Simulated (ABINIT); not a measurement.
# Beyond one shot: RbCdF3 (Pm-3m), part 3 of 3

Aim: iterate the self-energy on RbCdF3 (Pm-3m) and follow the gap from cycle to cycle.

ABINIT 10.8.3; LDA and many-body steps on it, plane waves. Known limits of the many-body steps: not at the basis limit; d shell near the gap, gap tends to lie low; no spin-orbit coupling; coarse k mesh.

So far. Step 10 (evGW, cycle 1): Against G0W0 in ABINIT (2×2×2 mesh, 82 bands, screening to 106.1 eV, Godby-Needs plasmon pole), the gap moves by +1.287 eV. Step 13 (evGW, cycle 2): Against the cycle before, the gap moves by +0.123 eV.

### Step 15. Screening, 2×2×2 mesh, 82 bands, screening to 106.1 eV

This step: RPA screening on LDA from quasiparticle energies, plane waves, norm-conserving pseudopotentials.

run.abi

```
acell 3*1.0 Angstrom
rprim 
  4.424980730000 0.000000000000 0.000000000000
  0.000000000000 4.424980730000 0.000000000000
  0.000000000000 0.000000000000 4.424980730000
ntypat 3
znucl 37 48 9
natom 5
typat 1 2 3 3 3
xred 
  0.000000000000 0.000000000000 0.000000000000
  0.500000000000 0.500000000000 0.500000000000
  0.000000000000 0.500000000000 0.500000000000
  0.500000000000 0.000000000000 0.500000000000
  0.500000000000 0.500000000000 0.000000000000
pp_dirpath "pseudos"
pseudos "Rb.upf, Cd.upf, F.upf"
ecut 47
ngkpt 2 2 2
nshiftk 1
shiftk 0 0 0
kptopt 1
chksymbreak 0
istwfk *1
occopt 1
irdwfk 1
optdriver 3
nband 82
ecuteps 3.9
inclvkb 2
awtr 1
symchi 1
irdqps 1
gwcalctyp 10
nqptdm 3
qptdm 
  0.5000000000 0.0000000000 0.0000000000
  0.5000000000 0.5000000000 0.0000000000
  0.5000000000 0.5000000000 0.5000000000
indata_prefix "in"
outdata_prefix "out"
tmpdata_prefix "tmp"
```

mrgscr.stdin

```
2
merged
q0_SCR
out_SCR
1
```

On the command line:

```
> OMP_NUM_THREADS=1 mpirun -n 8 abinit run.abi > log; mrgscr < mrgscr.stdin
```

Numbers of over 12 decimals in the logs are rounded to 6 here.

Log:

```text
.Version 10.8.3 of ABINIT. v10.8.2 released Aug 2026.

 Symmetries : space group Pm -3 m (#221); Bravais cP (primitive cubic)
[... echo of the input left out ...]
== DATASET  1 ==================================================================
-   mpi_nproc: 8, omp_nthreads: 1 (-1 if OMP is not activated)

--- !DatasetInfo
iteration_state: {dtset: 1, }
dimensions: {natom: 5, nkpt: 4, mband: 82, nsppol: 1, nspinor: 1, nspden: 1, mpw: 9045, }
cutoff_energies: {ecut:  47.0, pawecutdg:  -1.0, }
[...]
q-point number  1        q = ( 0.500000, 0.000000, 0.000000) [r.l.u.]
--------------------------------------------------------------------------------
[... chi0 elements left out ...]
  Average fulfillment of the sum rule on Im[epsilon] for q-point    2 :     50.11  [%]

--------------------------------------------------------------------------------
  q-point number  2        q = ( 0.500000, 0.500000, 0.000000) [r.l.u.]
--------------------------------------------------------------------------------
[... chi0 elements left out ...]
  Average fulfillment of the sum rule on Im[epsilon] for q-point    3 :     47.25  [%]

 [... 1 further q-points ...]
```

Elapsed: 6.7 s, on 8 MPI ranks of Arm Neoverse V1, shared host; peak memory 1.6 GiB.

Numbers from this step:

```
plasma frequency                    : 28.21 eV
plane waves in the screening matrix : 203
```

This screening reads the quasiparticle levels of the cycle before.

### Step 16. evGW, cycle 3

This step: evGW on LDA, plane waves, norm-conserving pseudopotentials.

run.abi, as its differences from that of step 15:

```diff
@@ -26,12 +26,10 @@
 irdwfk 1
-optdriver 3
+optdriver 4
 nband 82
-ecuteps 3.9
-inclvkb 2
-awtr 1
-symchi 1
-irdqps 1
 gwcalctyp 10
-nqptdm 3
-qptdm 
+ecutsigx 47
+symsigma 1
+nkptgw 4
+kptgw 
+  0.0000000000 0.0000000000 0.0000000000
   0.5000000000 0.0000000000 0.0000000000
@@ -39,2 +37,11 @@
   0.5000000000 0.5000000000 0.5000000000
+bdgw 
+  9 35
+  9 35
+  9 35
+  9 35
+ecuteps 3.9
+irdscr 1
+ppmodel 1
+irdqps 1
 indata_prefix "in"
```

On the command line:

```
> OMP_NUM_THREADS=1 mpirun -n 8 abinit run.abi > log
```

Log:

```text
.Version 10.8.3 of ABINIT. v10.8.2 released Aug 2026.

 Symmetries : space group Pm -3 m (#221); Bravais cP (primitive cubic)
[... echo of the input left out ...]
== DATASET  1 ==================================================================
-   mpi_nproc: 8, omp_nthreads: 1 (-1 if OMP is not activated)

--- !DatasetInfo
iteration_state: {dtset: 1, }
dimensions: {natom: 5, nkpt: 4, mband: 82, nsppol: 1, nspinor: 1, nspden: 1, mpw: 9045, }
cutoff_energies: {ecut:  47.0, pawecutdg:  -1.0, }
[...]
.  kptgw no:  2; Maximum DeltaE = (  -0.005  -0.000) for band index:  9
.  kptgw no:  3; Maximum DeltaE = (   0.005  -0.000) for band index:  4
.  kptgw no:  4; Maximum DeltaE = (  -0.007  -0.000) for band index:  9

== END DATASET(S) ==============================================================
================================================================================

 -outvars: echo values of variables after computation  --------
           etotal      0.0000000000E+00
            nband          82
             nkpt           4
          spgroup         221
 [... the other variables as echoed above ...]

 Calculation completed.
```

Run time: 24 s. Hardware: 8 MPI ranks; peak memory 4.2 GiB; 3.2 min of CPU time.

Numbers from this step:

```
quasiparticle gap on the mesh                         : 7.751 eV
gap of the density functional on the mesh             : 2.920 eV
k of the valence top                                  : 0.5, 0.5, 0
k of the conduction bottom                            : 0, 0, 0
least direct quasiparticle gap on the computed points : 9.768 eV
```

Against the cycle before, the gap moves by +0.016 eV.

### Step 17. Screening, 2×2×2 mesh, 82 bands, screening to 106.1 eV

This step: RPA screening on LDA, plane waves, norm-conserving pseudopotentials.

run.abi, as its differences from that of step 16:

```diff
@@ -26,22 +26,13 @@
 irdwfk 1
-optdriver 4
+optdriver 3
 nband 82
+ecuteps 3.9
+inclvkb 2
+awtr 1
+symchi 1
 gwcalctyp 10
-ecutsigx 47
-symsigma 1
-nkptgw 4
-kptgw 
-  0.0000000000 0.0000000000 0.0000000000
-  0.5000000000 0.0000000000 0.0000000000
-  0.5000000000 0.5000000000 0.0000000000
-  0.5000000000 0.5000000000 0.5000000000
-bdgw 
-  9 35
-  9 35
-  9 35
-  9 35
-ecuteps 3.9
-irdscr 1
-ppmodel 1
-irdqps 1
+mbpt_sciss 5.258 eV
+nqptdm 1
+qptdm 
+  0 0 0
 indata_prefix "in"
```

Log:

```text
.Version 10.8.3 of ABINIT. v10.8.2 released Aug 2026.

 Symmetries : space group Pm -3 m (#221); Bravais cP (primitive cubic)
[... echo of the input left out ...]
== DATASET  1 ==================================================================
-   mpi_nproc: 8, omp_nthreads: 1 (-1 if OMP is not activated)

--- !DatasetInfo
iteration_state: {dtset: 1, }
dimensions: {natom: 5, nkpt: 4, mband: 82, nsppol: 1, nspinor: 1, nspden: 1, mpw: 9045, }
cutoff_energies: {ecut:  47.0, pawecutdg:  -1.0, }
[...]
[... chi0 elements left out ...]
 For q-point:  0.000010 0.000020 0.000030
  dielectric constant =   1.9807
  dielectric constant without local fields =   2.0833

  Average fulfillment of the sum rule on Im[epsilon] for q-point    1 :     42.13  [%]
[... wings left out ...]
== END DATASET(S) ==============================================================
================================================================================

 -outvars: echo values of variables after computation  --------
           etotal      0.0000000000E+00
            nband          82
             nkpt           4
          spgroup         221
 [... the other variables as echoed above ...]

 Calculation completed.
```

Elapsed: 9.2 s, on 8 MPI ranks; peak memory 1.8 GiB.

Numbers from this step:

| Quantity | Value |
| --- | --- |
| ε∞ with local fields, on this mesh, along the program's q direction | 1.981 |
| the same without local fields | 2.083 |
| plasma frequency | 28.21 eV |
| plane waves in the screening matrix | 203 |

This screening uses the functional's bands under a rigid shift, the mean opening of the cycle before.

### Step 18. Screening, 2×2×2 mesh, 82 bands, screening to 106.1 eV

This step: RPA screening on LDA from quasiparticle energies, plane waves, norm-conserving pseudopotentials.

run.abi, as its differences from that of step 17:

```diff
@@ -32,7 +32,9 @@
 symchi 1
+irdqps 1
 gwcalctyp 10
-mbpt_sciss 5.258 eV
-nqptdm 1
+nqptdm 3
 qptdm 
-  0 0 0
+  0.5000000000 0.0000000000 0.0000000000
+  0.5000000000 0.5000000000 0.0000000000
+  0.5000000000 0.5000000000 0.5000000000
 indata_prefix "in"
```

mrgscr.stdin is that of step 15.

On the command line:

```
> OMP_NUM_THREADS=1 mpirun -n 8 abinit run.abi > log; mrgscr < mrgscr.stdin
```

Log:

```text
.Version 10.8.3 of ABINIT. v10.8.2 released Aug 2026.

 Symmetries : space group Pm -3 m (#221); Bravais cP (primitive cubic)
[... echo of the input left out ...]
== DATASET  1 ==================================================================
-   mpi_nproc: 8, omp_nthreads: 1 (-1 if OMP is not activated)

--- !DatasetInfo
iteration_state: {dtset: 1, }
dimensions: {natom: 5, nkpt: 4, mband: 82, nsppol: 1, nspinor: 1, nspden: 1, mpw: 9045, }
cutoff_energies: {ecut:  47.0, pawecutdg:  -1.0, }
[...]
q-point number  1        q = ( 0.500000, 0.000000, 0.000000) [r.l.u.]
--------------------------------------------------------------------------------
[... chi0 elements left out ...]
  Average fulfillment of the sum rule on Im[epsilon] for q-point    2 :     50.13  [%]

--------------------------------------------------------------------------------
  q-point number  2        q = ( 0.500000, 0.500000, 0.000000) [r.l.u.]
--------------------------------------------------------------------------------
[... chi0 elements left out ...]
  Average fulfillment of the sum rule on Im[epsilon] for q-point    3 :     47.27  [%]

 [... 1 further q-points ...]
```

Wall time 6.4 s (8 MPI ranks); peak memory 1.6 GiB.

Numbers from this step:

```yaml
plasma_frequency: 28.21 eV
plane_waves_in_the_screening_matrix: 203
```

This screening reads the quasiparticle levels of the cycle before.

### Step 19. evGW, cycle 4

This step: evGW on LDA, plane waves, norm-conserving pseudopotentials.

run.abi, as its differences from that of step 18:

```diff
@@ -26,12 +26,10 @@
 irdwfk 1
-optdriver 3
+optdriver 4
 nband 82
-ecuteps 3.9
-inclvkb 2
-awtr 1
-symchi 1
-irdqps 1
 gwcalctyp 10
-nqptdm 3
-qptdm 
+ecutsigx 47
+symsigma 1
+nkptgw 4
+kptgw 
+  0.0000000000 0.0000000000 0.0000000000
   0.5000000000 0.0000000000 0.0000000000
@@ -39,2 +37,11 @@
   0.5000000000 0.5000000000 0.5000000000
+bdgw 
+  9 35
+  9 35
+  9 35
+  9 35
+ecuteps 3.9
+irdscr 1
+ppmodel 1
+irdqps 1
 indata_prefix "in"
```

On the command line:

```
> OMP_NUM_THREADS=1 mpirun -n 8 abinit run.abi > log
```

Log:

```text
.Version 10.8.3 of ABINIT. v10.8.2 released Aug 2026.

 Symmetries : space group Pm -3 m (#221); Bravais cP (primitive cubic)
[... echo of the input left out ...]
== DATASET  1 ==================================================================
-   mpi_nproc: 8, omp_nthreads: 1 (-1 if OMP is not activated)

--- !DatasetInfo
iteration_state: {dtset: 1, }
dimensions: {natom: 5, nkpt: 4, mband: 82, nsppol: 1, nspinor: 1, nspden: 1, mpw: 9045, }
cutoff_energies: {ecut:  47.0, pawecutdg:  -1.0, }
[...]
.  kptgw no:  2; Maximum DeltaE = (  -0.001  -0.000) for band index: 24
.  kptgw no:  3; Maximum DeltaE = (  -0.109   0.000) for band index:  4
.  kptgw no:  4; Maximum DeltaE = (   0.001   0.000) for band index:  4

== END DATASET(S) ==============================================================
================================================================================

 -outvars: echo values of variables after computation  --------
           etotal      0.0000000000E+00
            nband          82
             nkpt           4
          spgroup         221
 [... the other variables as echoed above ...]

 Calculation completed.
```

Run time: 24 s. Hardware: 8 MPI ranks; peak memory 4.2 GiB.

This step gave:

```yaml
quasiparticle_gap_on_the_mesh: 7.753 eV
gap_of_the_density_functional_on_the_mesh: 2.920 eV
k_of_the_valence_top: 0.5, 0.5, 0
k_of_the_conduction_bottom: 0, 0, 0
least_direct_quasiparticle_gap_on_the_computed_points: 9.771 eV
```

Against the cycle before, the gap moves by +0.002 eV.

### Step 20. Side by side

Times are wall times on 8 MPI ranks of Arm Neoverse V1, shared host, good to a factor of about two. A run's time includes the screening step that it read.

```
           run   mesh  bands  screening cutoff (eV)  DFT gap (eV)  gap on the mesh (eV)  direct (eV)  ε∞ used  time
          G0W0  2×2×2     82                  106.1         2.920                 6.325        8.102     2.42  18 s
evGW0, cycle 1  2×2×2     82                  106.1         2.920                 6.917        8.807     2.42  36 s
evGW0, cycle 2  2×2×2     82                  106.1         2.920                 6.791        8.666     2.42  36 s
evGW0, cycle 3  2×2×2     82                  106.1         2.920                 6.790        8.666     2.42  37 s
 evGW, cycle 1  2×2×2     82                  106.1         2.920                 7.612        9.615     2.04  40 s
 evGW, cycle 2  2×2×2     82                  106.1         2.920                 7.735        9.750     1.99  40 s
 evGW, cycle 3  2×2×2     82                  106.1         2.920                 7.751        9.768     1.98  40 s
 evGW, cycle 4  2×2×2     82                  106.1         2.920                 7.753        9.771     1.98  40 s
```

### Step 21. What came out

```
G0W0           : 6.325 eV
evGW0, cycle 1 : 6.917 eV
evGW0, cycle 2 : 6.791 eV
evGW0, cycle 3 : 6.790 eV
evGW, cycle 1  : 7.612 eV
evGW, cycle 2  : 7.735 eV
evGW, cycle 3  : 7.751 eV
evGW, cycle 4  : 7.753 eV
known limits   : not at the basis limit; d shell near the gap, gap tends to lie low; no spin-orbit coupling; coarse k mesh
```

Only the bands that the input lists are updated; the others, empty or deep, keep the functional's energies or take a rigid shift. The evGW loop starts from the last levels of evGW0, so its cycles and time come on top of those. evGW0 ends at 6.79 eV, +0.46 eV from G0W0, after 3 cycles that took 73 s beside the first screening; the last moved the gap by 0.001 eV. evGW ends at 7.75 eV, +1.43 eV from G0W0, after 4 cycles that took 2.7 min beside the first screening; the last moved the gap by 0.002 eV. The first cycle of evGW0 takes the full correction, without the factor Z, so it overshoots the one-shot value. Bands and cutoff are finite, so the gap is not at the basis limit. The miss can reach some tenths of an eV and take either sign; the mesh is an error of its own. The 2×2×2 mesh is coarse for this cell, which bears on the long-range parts of exchange and screening. This is the ideal cubic cell; many perovskites, halides above all, are cubic only on average, and local tilts or off-centring can widen the gap. In the updated screening the q = 0 part is built from Kohn-Sham bands under a rigid shift, the other q from the quasiparticle levels. A d shell, filled or nearly so, lies near the gap. One-shot GW converges very slowly in bands there, not always from below, and on a semilocal start the gap tends to come out low; starts rich in exact exchange can overshoot instead. The many-body steps are scalar-relativistic: spin-orbit coupling is not in them.

[Paths, hosts, dates, memory and timing lines, banners, echoed tables and standing remarks are left out of the program output.]

[Logs are printed without paths, hosts, clocks, repeated set-up lines and the standing remarks that a program may print on its own settings, such as how far it seeks lower states.]

[Runs of the session that timed out or met a known fault of the program may be left out.]

[Hosts, paths, dates, database ids (printed as entryN), source tags and the programs' standing remarks are cut or masked in the printed files.]

[G0W0 gaps are taken among the corrected bands and points alone; a level outside them can change the order at an edge.]

[Where the unnamed code stands beside ABINIT at settings called matched, ABINIT's density can come from a denser mesh and the files from another edition; pairs whose starting gaps differed by over 0.03 eV were left out, so agreement reads better than it is.]
